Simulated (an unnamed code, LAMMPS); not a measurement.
**A frame of amorphous polythiophene (as short chains C22S5H16) from 500 K (86 atoms): where an added charge goes**

Does an extra electron or hole in a frame of amorphous polythiophene (as short chains C22S5H16) from 500 K (86 atoms) stay spread out, or do the atoms trap it?

Program: the unnamed code. Level of theory: Kohn-Sham DFT, PBE+D4, PAW (set soft_2), plane waves. Results are calculated unless marked as measured.

**1. Starting point**

The cell holds 86 atoms: 44 C, 10 S and 32 H. Its edges and angles: a = 10.824 Å, b = 10.824 Å, c = 10.824 Å, α = 90.0°, β = 90.0°, γ = 90.0°. 2 polythiophene chains of 5 units with methyl end groups placed at random, at 1.15 g/cm³; overlaps pushed apart, then 20 ps at 800 K with MMFF94 bonds, angles, torsions, charges and radii (Halgren, J. Comput. Chem. 17, 490 (1996)) in harmonic and 12-6 forms. Snapshot after 30 ps at 500 K and fixed volume.

What the set-up can't give: The network of contacts between molecules at the start is that of the classical potential that made the cell, and needn't be the one that DFT or experiment would give. Only the Γ point is sampled, in a cell whose shortest periodic width is 11 Å.

**2. Single point at the start**

The forces at the start show how far the geometry lies from a minimum of this functional.

Input file input.yaml:

```yaml
crystal:
  lattice:
    - [10.82419, 0.0, 0.0]
    - [0.0, 10.82419, 0.0]
    - [0.0, 0.0, 10.82419]
  atoms:
    - { symbol: C, position: [0.42981, 0.74519, 0.27983] }
    - { symbol: C, position: [0.3435, 0.66727, 0.20325] }
    - { symbol: C, position: [0.28481, 0.56091, 0.23521] }
    - { symbol: C, position: [0.20342, 0.51612, 0.13262] }
    - { symbol: C, position: [0.22558, 0.57548, 0.02441] }
    - { symbol: S, position: [0.33848, 0.67114, 0.0379] }
    - { symbol: C, position: [0.15592, 0.57023, 0.91366] }
    - { symbol: C, position: [0.13183, 0.68027, 0.85282] }
    - { symbol: C, position: [0.06265, 0.64985, 0.7422] }
    - { symbol: C, position: [0.04191, 0.52542, 0.71782] }
    - { symbol: S, position: [0.10095, 0.44286, 0.84592] }
    - { symbol: C, position: [0.96569, 0.46822, 0.61994] }
    - { symbol: C, position: [0.94507, 0.34047, 0.61085] }
    - { symbol: C, position: [0.86321, 0.30501, 0.5225] }
    - { symbol: C, position: [0.81651, 0.40278, 0.45365] }
    - { symbol: S, position: [0.88367, 0.54549, 0.50698] }
    - { symbol: C, position: [0.71809, 0.4132, 0.36976] }
    - { symbol: C, position: [0.66592, 0.5077, 0.29906] }
    - { symbol: C, position: [0.56881, 0.4583, 0.22245] }
    - { symbol: C, position: [0.55385, 0.33299, 0.23155] }
    - { symbol: S, position: [0.64208, 0.27433, 0.3505] }
    - { symbol: C, position: [0.47629, 0.24221, 0.1686] }
    - { symbol: C, position: [0.44997, 0.11898, 0.1986] }
    - { symbol: C, position: [0.35413, 0.06196, 0.11523] }
    - { symbol: C, position: [0.3162, 0.13947, 0.02641] }
    - { symbol: S, position: [0.38405, 0.28594, 0.04142] }
    - { symbol: C, position: [0.23855, 0.1172, 0.92722] }
    - { symbol: H, position: [0.46318, 0.70626, 0.3593] }
    - { symbol: H, position: [0.37261, 0.82535, 0.31938] }
    - { symbol: H, position: [0.49968, 0.78092, 0.22256] }
    - { symbol: H, position: [0.26807, 0.54413, 0.32939] }
    - { symbol: H, position: [0.13789, 0.45203, 0.14401] }
    - { symbol: H, position: [0.14223, 0.77182, 0.88782] }
    - { symbol: H, position: [0.03857, 0.72165, 0.6762] }
    - { symbol: H, position: [0.98563, 0.27076, 0.6775] }
    - { symbol: H, position: [0.82566, 0.21212, 0.49926] }
    - { symbol: H, position: [0.70254, 0.60086, 0.30088] }
    - { symbol: H, position: [0.51098, 0.5074, 0.16044] }
    - { symbol: H, position: [0.50104, 0.06555, 0.27342] }
    - { symbol: H, position: [0.31145, 0.97178, 0.12412] }
    - { symbol: H, position: [0.14586, 0.0777, 0.9514] }
    - { symbol: H, position: [0.22829, 0.19373, 0.86418] }
    - { symbol: H, position: [0.28518, 0.04917, 0.86678] }
    - { symbol: C, position: [0.99541, 0.83795, 0.28054] }
    - { symbol: C, position: [0.95766, 0.91198, 0.17719] }
    - { symbol: C, position: [0.92032, 0.88207, 0.06058] }
    - { symbol: C, position: [0.87507, 0.97348, 0.98139] }
    - { symbol: C, position: [0.88947, 0.08508, 0.04223] }
    - { symbol: S, position: [0.93737, 0.06369, 0.19032] }
    - { symbol: C, position: [0.84474, 0.20881, 0.01608] }
    - { symbol: C, position: [0.87349, 0.32219, 0.06205] }
    - { symbol: C, position: [0.81296, 0.4217, 0.00341] }
    - { symbol: C, position: [0.73794, 0.37712, 0.9106] }
    - { symbol: S, position: [0.75071, 0.22397, 0.89652] }
    - { symbol: C, position: [0.64958, 0.43787, 0.83608] }
    - { symbol: C, position: [0.56727, 0.39987, 0.74374] }
    - { symbol: C, position: [0.4894, 0.50479, 0.69548] }
    - { symbol: C, position: [0.53289, 0.61475, 0.73253] }
    - { symbol: S, position: [0.65056, 0.59756, 0.84303] }
    - { symbol: C, position: [0.48873, 0.73374, 0.7028] }
    - { symbol: C, position: [0.5562, 0.84363, 0.71637] }
    - { symbol: C, position: [0.50379, 0.9524, 0.67536] }
    - { symbol: C, position: [0.39138, 0.92367, 0.61812] }
    - { symbol: S, position: [0.35325, 0.77448, 0.63511] }
    - { symbol: C, position: [0.3257, 0.01253, 0.55275] }
    - { symbol: C, position: [0.20699, 0.00505, 0.50755] }
    - { symbol: C, position: [0.16183, 0.11197, 0.44667] }
    - { symbol: C, position: [0.24812, 0.20566, 0.46008] }
    - { symbol: S, position: [0.3717, 0.1605, 0.54328] }
    - { symbol: C, position: [0.22826, 0.33639, 0.42386] }
    - { symbol: H, position: [0.94803, 0.7454, 0.27878] }
    - { symbol: H, position: [0.10068, 0.8191, 0.28259] }
    - { symbol: H, position: [0.95846, 0.89049, 0.36194] }
    - { symbol: H, position: [0.93206, 0.78688, 0.0343] }
    - { symbol: H, position: [0.83828, 0.95894, 0.89091] }
    - { symbol: H, position: [0.94015, 0.32768, 0.13647] }
    - { symbol: H, position: [0.80278, 0.52015, 0.03217] }
    - { symbol: H, position: [0.55415, 0.30397, 0.71044] }
    - { symbol: H, position: [0.41353, 0.49582, 0.62142] }
    - { symbol: H, position: [0.6428, 0.84291, 0.7694] }
    - { symbol: H, position: [0.55284, 0.03408, 0.66342] }
    - { symbol: H, position: [0.14622, 0.92963, 0.52196] }
    - { symbol: H, position: [0.06378, 0.12947, 0.41398] }
    - { symbol: H, position: [0.21135, 0.34318, 0.32426] }
    - { symbol: H, position: [0.15602, 0.37845, 0.474] }
    - { symbol: H, position: [0.32415, 0.37489, 0.42437] }
kpoints:
  mp_grid: { grid: [1, 1, 1] }
hamiltonian:
  xc: pbe
  dispersion: d4
scf:
  occupations: { method: fermi_dirac, width: 0.05 }
output:
  forces: true
```

Command:

```bash
$ dft run input.yaml --threads 4 --pin off --max-ram 8192MiB --backend cpu --events-out ev --progress --plain --runs-dir out
```

Numbers of over 12 decimals in the logs are rounded to 6 here.

Output:

```text
Engine: dft, x86_64-unknown-linux-gnu
Pseudopotentials: kind: paw
Pseudopotential: C, paw, valence charge 4, recommended cutoff 420 eV (normal), C.paw
Pseudopotential: S, paw, valence charge 6, recommended cutoff 420 eV (normal), S.paw
Pseudopotential: H, paw, valence charge 1, recommended cutoff 420 eV (normal), H.paw
[... 5 lines on functional and potentials left out ...]
Crystal: 86 atoms, lattice volume = 1268.196 Å³
Basis set: ecut = 420 eV, 24837 PW (Γ), exchange–correlation on 150×150×150 points (8 copies of the dense FFT grid, shifted against one another)
Bands: 220, of which v1, the nominal top of the filled ones, is band 134 counted from 1 (133 counted from 0)
Symmetry: 1 space group operations
Space group: P1 (ITA 1), of the structure as read, at distance tolerance 1.1e-4 Å
k-points: 1
[... 7 lines on functional and potentials left out ...]
Initial density: superposition of atomic densities (neutral atoms: chi_scale 0, normalization atom), corrected by the library's trained network
Initial wavefunctions: pseudopotential atomic-orbital guess
Functional: x = pbe(κ = 0.804, μ = 0.219515), c = pbe(β = 0.066725)
SCF iter   1: F=—  HF=-20567.959617 eV  |F-HF|=—  |Δ(HF+E_count)|=         —  Δρ=6.59e-3  dr2=1.17e0  ethr=1.77e-3  ⟨swp⟩=6.0  Hψ=1026  notcnv=0  defer=40
preconditioner: auto → Resta (q_TF=auto, 2.106 Å⁻¹)  ε∞=2.5  [insulator: Δε(μ)=1.708 eV  Ē_g=13.719 eV  σ=0.050 eV  W_gap=1.00  n_scr=202 (ndim 8)  ℏωp=17.1 eV  f_vac=0.264  D(μ)=0.00/eV (n_scr^D=0)  ε∞_Penn≈2.5]
SCF iter   2: F=—  HF=-20567.662095 eV  |F-HF|=—  |Δ(HF+E_count)|=   2.98e-1  Δρ=2.88e-3  dr2=9.41e-2  ethr=4.36e-4  ⟨swp⟩=2.0  Hψ=290  notcnv=0  defer=80
SCF iter   3: F=—  HF=-20567.663358 eV  |F-HF|=—  |Δ(HF+E_count)|=   1.26e-3  Δρ=1.20e-3  dr2=2.19e-2  ethr=3.51e-5  ⟨swp⟩=2.0  Hψ=216  notcnv=0  defer=15
automatic band count: iteration 3 solves 155 bands in place of 220: the levels show a gap, and the empty bands left out lie too high to hold charge; the band table lists the bands solved (type scf.n_extra_bands for more)
SCF iter   4: F=—  HF=-20567.668410 eV  |F-HF|=—  |Δ(HF+E_count)|=   5.05e-3  Δρ=4.48e-4  dr2=4.24e-3  ethr=8.16e-6  ⟨swp⟩=2.0  Hψ=249  notcnv=0  defer=15
SCF iter   5: F=—  HF=-20567.668262 eV  |F-HF|=—  |Δ(HF+E_count)|=   1.48e-4  Δρ=1.61e-4  dr2=5.51e-4  ethr=1.58e-6  ⟨swp⟩=2.0  Hψ=264  notcnv=0  defer=15
SCF iter   6: F=—  HF=-20567.668300 eV  |F-HF|=—  |Δ(HF+E_count)|=   3.82e-5  Δρ=5.88e-5  dr2=7.64e-5  ethr=2.06e-7  ⟨swp⟩=2.0  Hψ=231  notcnv=0  defer=15
SCF iter   7: F=—  HF=-20567.667075 eV  |F-HF|=—  |Δ(HF+E_count)|=   1.23e-3  Δρ=2.80e-5  dr2=1.72e-5  ethr=2.85e-8  ⟨swp⟩=2.0  Hψ=279  notcnv=0  defer=15
SCF iter   8: F=—  HF=-20567.667068 eV  |F-HF|=—  |Δ(HF+E_count)|=   6.95e-6  Δρ=7.86e-6  dr2=1.38e-6  ethr=6.41e-9  ⟨swp⟩=2.0  Hψ=242  notcnv=0  defer=15
SCF iter   9: F=—  HF=-20567.667067 eV  |F-HF|=—  |Δ(HF+E_count)|=   8.60e-7  Δρ=4.41e-6  dr2=4.61e-7  ethr=5.15e-10  ⟨swp⟩=2.0  Hψ=263  notcnv=0  defer=15
SCF iter  10: F=-20567.667067 eV  HF=-20567.667067 eV  |F-HF|=5.39e-8  |Δ(HF+E_count)|=   2.28e-7  Δρ=1.55e-6  dr2=5.68e-8  ethr=3.73e-11  ⟨swp⟩=3.0  Hψ=659  notcnv=0
SCF 1 converged in 10 iterations: F = -20567.667067 eV  dr2 = 5.68e-8
  greatest PAW one-centre occupation: 0.868 electrons in one spin orbital (limit 2), on the S atom at site 53 (counted from 0), in its partial waves of l = 0
SCF converged after 10 iterations
Free energy (F): -20567.667067 eV
Harris-Foulkes:  -20567.667067 eV  (|F-HF|=5.39e-8)
Internal energy: -20567.667066 eV  (E = F + TS)
E sigma→0 (E₀):  -20567.667066 eV
Entropy (-TS):   -0.000000 eV (-0.000 meV/atom)
Fermi energy:    1.809641 eV
--- Per-component energies (eV) ---
  E_band       = -1841.626851
  E_kinetic    = 5516.988121
  E_local      = -18748.034560  (includes V_loc(G=0)·N_el)
  E_nonlocal   = 1545.840856
  E_hartree    = 7034.459428
  E_xc         = -3366.780409
  E_vxc        = -3852.759226  (∫ρ·V_xc dr)
  E_paw        = -10393.643293  (= ΣΔE_a)
  E_vpaw       = -372.532812  (= ΣTr[D̂ρ^β])
  E_aug_tail   = -0.043288  (compensation charges beyond the density's cutoff)
  E_ewald      = -2149.665393
  E_disp       = -6.788528  (pairwise vdW)
  E_smearing   = -0.000000  (= −TS)
  E_closure    = 0.000000  (closes the sum)
  Σ components = -20567.667067   (vs F -20567.667067, Δ=0.00e0)
--- Forces (eV/Å), atoms counted from 1 ---
  atom   1  C     -3.51532329     1.87083164    -1.31445340
  atom   2  C      1.56515223    -0.77299125    -1.07949949
  atom   3  C     -2.81786139     0.49261734    -2.16656220
  atom   4  C      3.55341057     1.99642632     2.31597409
  atom   5  C     -1.85775355    -2.57834396     0.70693567
  atom   6  S      3.07573037     4.07564087     0.81714789
  atom   7  C      0.59158772     1.86395511     0.24980544
  atom   8  C     -1.94822692    -2.04629236    -2.33957816
  atom   9  C      0.72748317     0.83644180     0.01441678
  atom  10  C     -0.63647747     0.38404256     0.03012856
  atom  11  S     -0.42503948    -1.21487260    -1.13510505
  atom  12  C      1.08450952    -0.61909111     1.33954103
  atom  13  C      1.51776614    -0.42141007     2.35075734
  atom  14  C     -1.81594412    -0.62237863    -2.08965800
[...]
atom  85  H     -0.68475245     1.02087757     0.87087547
  atom  86  H     -0.84124611     0.72217115     0.64433604
  max |Σ_I F_I| component: 1.11e-4 eV/Å
```

Run time: 9.9 s. Hardware: 4 threads of Intel Xeon at 2.80GHz (Skylake/Cascade Lake), shared host; peak memory 1.2 GiB; 31 s of CPU time.

The r.m.s. force at the start is 1.2 eV/Å.

**3. Relaxation**

With the cell held, the atoms are moved downhill towards a nearby minimum.

Input file input.yaml:

```yaml
crystal:
  lattice:
    - [10.82419, 0.0, 0.0]
    - [0.0, 10.82419, 0.0]
    - [0.0, 0.0, 10.82419]
  atoms:
    [... the 86 atom lines of step 2 ...]
kpoints:
  mp_grid: { grid: [1, 1, 1] }
hamiltonian:
  xc: pbe
  dispersion: d4
scf:
  occupations: { method: fermi_dirac, width: 0.05 }
output:
  forces: true
relax:
  f_tol: 0.05
  max_steps: 120
```

Output:

```text
[...]
Crystal: 86 atoms, lattice volume = 1268.196 Å³
Basis set: ecut = 420 eV, 24837 PW (Γ), exchange–correlation on 150×150×150 points (8 copies of the dense FFT grid, shifted against one another)
Bands: 220, of which v1, the nominal top of the filled ones, is band 134 counted from 1 (133 counted from 0)
Symmetry: 1 space group operations
[...]
k-points: 1
[...]
SCF iter   1: F=—  HF=-20567.959617 eV  |F-HF|=—  |Δ(HF+E_count)|=         —  Δρ=6.59e-3  dr2=1.17e0  ethr=1.77e-3  ⟨swp⟩=6.0  Hψ=1026  notcnv=0  defer=40
[...]
SCF iter   6: F=—  HF=-20567.667087 eV  |F-HF|=—  |Δ(HF+E_count)|=   4.88e-5  Δρ=5.96e-5  dr2=7.85e-5  ethr=2.07e-7  ⟨swp⟩=2.0  Hψ=231  notcnv=0  defer=80
SCF iter   7: F=-20567.667058 eV  HF=-20567.667075 eV  |F-HF|=1.65e-5  |Δ(HF+E_count)|=   1.20e-5  Δρ=2.81e-5  dr2=1.76e-5  ethr=2.33e-8  ⟨swp⟩=4.0  Hψ=581  notcnv=0
SCF 1 converged in 7 iterations: F = -20567.667058 eV  dr2 = 1.76e-5
[...]
relax step   1: F+E_penalty+E_count = -20567.66705840 eV  Δ(F+E_penalty+E_count) = +0.000e0 eV  max|allowed force component| = 4.076e0 eV/Å  Δτ_max = 0.0000 Å  (7 SCF iters, dr2 threshold 6.25e-5 eV, accepted)
[...]
relax step   2: F+E_penalty+E_count = -20571.58118992 eV  Δ(F+E_penalty+E_count) = -3.914e0 eV  max|allowed force component| = 1.566e0 eV/Å  Δτ_max = 0.1944 Å  (6 SCF iters, dr2 threshold 1.00e-4 eV, accepted)
[...]
relax step   3: F+E_penalty+E_count = -20572.65340277 eV  Δ(F+E_penalty+E_count) = -1.072e0 eV  max|allowed force component| = 8.361e-1 eV/Å  Δτ_max = 0.1927 Å  (6 SCF iters, dr2 threshold 1.00e-4 eV, accepted)
relax step   4: F+E_penalty+E_count = -20572.91108171 eV  Δ(F+E_penalty+E_count) = -2.577e-1 eV  max|allowed force component| = 3.654e-1 eV/Å  Δτ_max = 0.1929 Å  (6 SCF iters, dr2 threshold 1.00e-4 eV, accepted)
[...]
relax step   5: F+E_penalty+E_count = -20573.02843279 eV  Δ(F+E_penalty+E_count) = -1.174e-1 eV  max|allowed force component| = 1.244e-1 eV/Å  Δτ_max = 0.1949 Å  (7 SCF iters, dr2 threshold 2.55e-5 eV, accepted)
relax step   6: F+E_penalty+E_count = -20573.09464364 eV  Δ(F+E_penalty+E_count) = -6.621e-2 eV  max|allowed force component| = 2.218e-1 eV/Å  Δτ_max = 0.1764 Å  (10 SCF iters, accepted)
relax step   7: F+E_penalty+E_count = -20573.14024249 eV  Δ(F+E_penalty+E_count) = -4.560e-2 eV  max|allowed force component| = 1.427e-1 eV/Å  Δτ_max = 0.1948 Å  (8 SCF iters, dr2 threshold 5.70e-6 eV, accepted)
relax step   8: F+E_penalty+E_count = -20573.17697009 eV  Δ(F+E_penalty+E_count) = -3.673e-2 eV  max|allowed force component| = 1.527e-1 eV/Å  Δτ_max = 0.1952 Å  (8 SCF iters, dr2 threshold 8.44e-6 eV, accepted)
relax step   9: F+E_penalty+E_count = -20573.20522662 eV  Δ(F+E_penalty+E_count) = -2.826e-2 eV  max|allowed force component| = 1.839e-1 eV/Å  Δτ_max = 0.1948 Å  (7 SCF iters, dr2 threshold 9.66e-6 eV, accepted)
relax step  10: F+E_penalty+E_count = -20573.22756515 eV  Δ(F+E_penalty+E_count) = -2.234e-2 eV  max|allowed force component| = 1.590e-1 eV/Å  Δτ_max = 0.1949 Å  (6 SCF iters, dr2 threshold 3.38e-5 eV, accepted)
relax step  11: F+E_penalty+E_count = -20573.24472270 eV  Δ(F+E_penalty+E_count) = -1.716e-2 eV  max|allowed force component| = 1.912e-1 eV/Å  Δτ_max = 0.1973 Å  (7 SCF iters, dr2 threshold 1.89e-5 eV, accepted)
relax step  12: F+E_penalty+E_count = -20573.25690967 eV  Δ(F+E_penalty+E_count) = -1.219e-2 eV  max|allowed force component| = 2.207e-1 eV/Å  Δτ_max = 0.1841 Å  (6 SCF iters, dr2 threshold 2.73e-5 eV, accepted)
relax step  13: F+E_penalty+E_count = -20573.26778299 eV  Δ(F+E_penalty+E_count) = -1.087e-2 eV  max|allowed force component| = 2.033e-1 eV/Å  Δτ_max = 0.1045 Å  (6 SCF iters, dr2 threshold 4.87e-5 eV, accepted)
relax step  14: F+E_penalty+E_count = -20573.27784240 eV  Δ(F+E_penalty+E_count) = -1.006e-2 eV  max|allowed force component| = 1.372e-1 eV/Å  Δτ_max = 0.0726 Å  (6 SCF iters, dr2 threshold 3.51e-5 eV, accepted)
relax step  15: F+E_penalty+E_count = -20573.28328644 eV  Δ(F+E_penalty+E_count) = -5.444e-3 eV  max|allowed force component| = 4.716e-2 eV/Å  Δτ_max = 0.0991 Å  (7 SCF iters, dr2 threshold 8.56e-6 eV, accepted)
relax step  16: F+E_penalty+E_count = -20573.28328703 eV  Δ(F+E_penalty+E_count) = -5.856e-7 eV  max|allowed force component| = 4.717e-2 eV/Å  Δτ_max = 0.0000 Å  (4 SCF iters, accepted)
[...]
relax step  17: F+E_penalty+E_count = -20573.28505282 eV  Δ(F+E_penalty+E_count) = -1.766e-3 eV  max|allowed force component| = 4.050e-2 eV/Å  Δτ_max = 0.0568 Å  (9 SCF iters, accepted)
SCF converged after 9 iterations
Free energy (F): -20573.285053 eV
[...]
Internal energy: -20573.285052 eV  (E = F + TS)
E sigma→0 (E₀):  -20573.285053 eV
Entropy (-TS):   -0.000001 eV (-0.000 meV/atom)
Fermi energy:    1.810384 eV
[...]
Σ components = -20573.285053   (vs F -20573.285053, Δ=0.00e0)
--- Forces (eV/Å), atoms counted from 1 ---
  atom   1  C     -0.00565952    -0.00116169    -0.00558118
  atom   2  C      0.00005333    -0.01356579     0.00619364
  atom   3  C     -0.00432358     0.01758054     0.00203222
  atom   4  C      0.00774718     0.00522724    -0.01860920
[...]
atom  86  H      0.00415322     0.00346508    -0.00079127
  max |Σ_I F_I| component: 1.77e-5 eV/Å
--- Relaxed structure (17 steps of the walk, 17 accepted, 0 SCFs on fresh bases) ---
  F+E_penalty+E_count = -20573.28505282 eV   max|allowed force component| = 4.050e-2 eV/Å
  atoms:
    - { symbol: C, position: [0.434601, 0.794121, 0.254148] }
    - { symbol: C, position: [0.353670, 0.717911, 0.172308] }
    - { symbol: C, position: [0.309388, 0.600065, 0.192139] }
    - { symbol: C, position: [0.233818, 0.555260, 0.095386] }
[...]
- { symbol: H, position: [0.297271, 0.398805, 0.466597] }
```

It took 93 s on 4 threads; peak memory 1.2 GiB; 5.6 min of CPU time.

The relaxation converged after 17 steps, 5.62 eV below its start, with a largest force component of 0.041 eV/Å.

(Continued in part 2 of 4.)

[Logs are printed without paths, hosts, clocks, repeated set-up lines and the standing remarks that a program may print on its own settings, such as how far it seeks lower states.]

[Hosts, paths, dates, database ids (printed as entryN), source tags and the programs' standing remarks are cut or masked in the printed files.]

[The MMFF94 radii named for the starting cell were scaled by 0.96; in molecules described by MMFF94, hydrogen bound to N, O or S took a small fixed 12-6 site in their place.]
